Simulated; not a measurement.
Consider CaNiN, space group P4_2/mmc.

```xyz
6
Lattice="3.5809 0.0000 0.0000 0.0000 3.5809 0.0000 0.0000 0.0000 7.0096" Properties=species:S:1:pos:R:3 pbc="T T T"
Ca    0.0000    0.0000    1.7524
Ca    0.0000    0.0000    5.2572
Ni    1.7905    1.7905    0.0000
Ni    1.7905    1.7905    3.5048
N     0.0000    1.7905    0.0000
N     1.7905    0.0000    3.5048
```

Computed with an electronic-structure code: LDA with U = 3.6 eV on Ni d; plane-wave spin-polarised DFT, collinear, default PAW files, self-consistent single point. Run with cutoff 420 eV, 8×8×6 k-mesh, Fermi-Dirac occupations, smearing width 0.1 eV, initial order ferro ++, supercell matrix ([1, 0, 0], [0, 1, 0], [0, 0, 1]), start orbitals atoms, PAW set soft 2, starting moments 0 0 2 2 0 0 μB. The run is spin-polarised. Functional: LDA with U = 3.6 eV on Ni d. The cell is a database entry; whether it is the phase that this substance takes at low temperature was not checked, so the results belong to this structure alone.

What does the calculation give for the site moment?

The site moments add up to 0.49 μB, near the cell's 0.52 μB; the rest lies between the atoms. Symmetry leaves 3 kinds of site among the 6 atoms, and equivalent atoms carry values of equal size. Of the site moment by atom, the largest in size is 0.182 μB, on Ni3.

Site moment by atom:

| atom | site moment (μB) |
| --- | --- |
| Ca1 | 0.003 |
| Ca2 | 0.003 |
| Ni3 | 0.182 |
| Ni4 | 0.182 |
| N5 | 0.058 |
| N6 | 0.058 |

Measured cost: 83 s on 4 threads of Arm Neoverse V2, shared host (SCF, LDA+U, spin-polarised, CaNiN, 6 atoms, k-mesh 8×8×6, cutoff 420 eV).

[Logs and program files are shortened in this print: banners, set-up blocks, solver, clock and traceback lines can be left out without a mark of their own.]

[Logs are printed without paths, hosts, clocks, repeated set-up lines and the standing remarks that a program may print on its own settings, such as how far it seeks lower states.]

[Hosts, paths, dates, database ids (printed as entryN), source tags and the programs' standing remarks are cut or masked in the printed files.]

[Where a cell is said to come from a database of computed structures, the database is the Materials Project.]
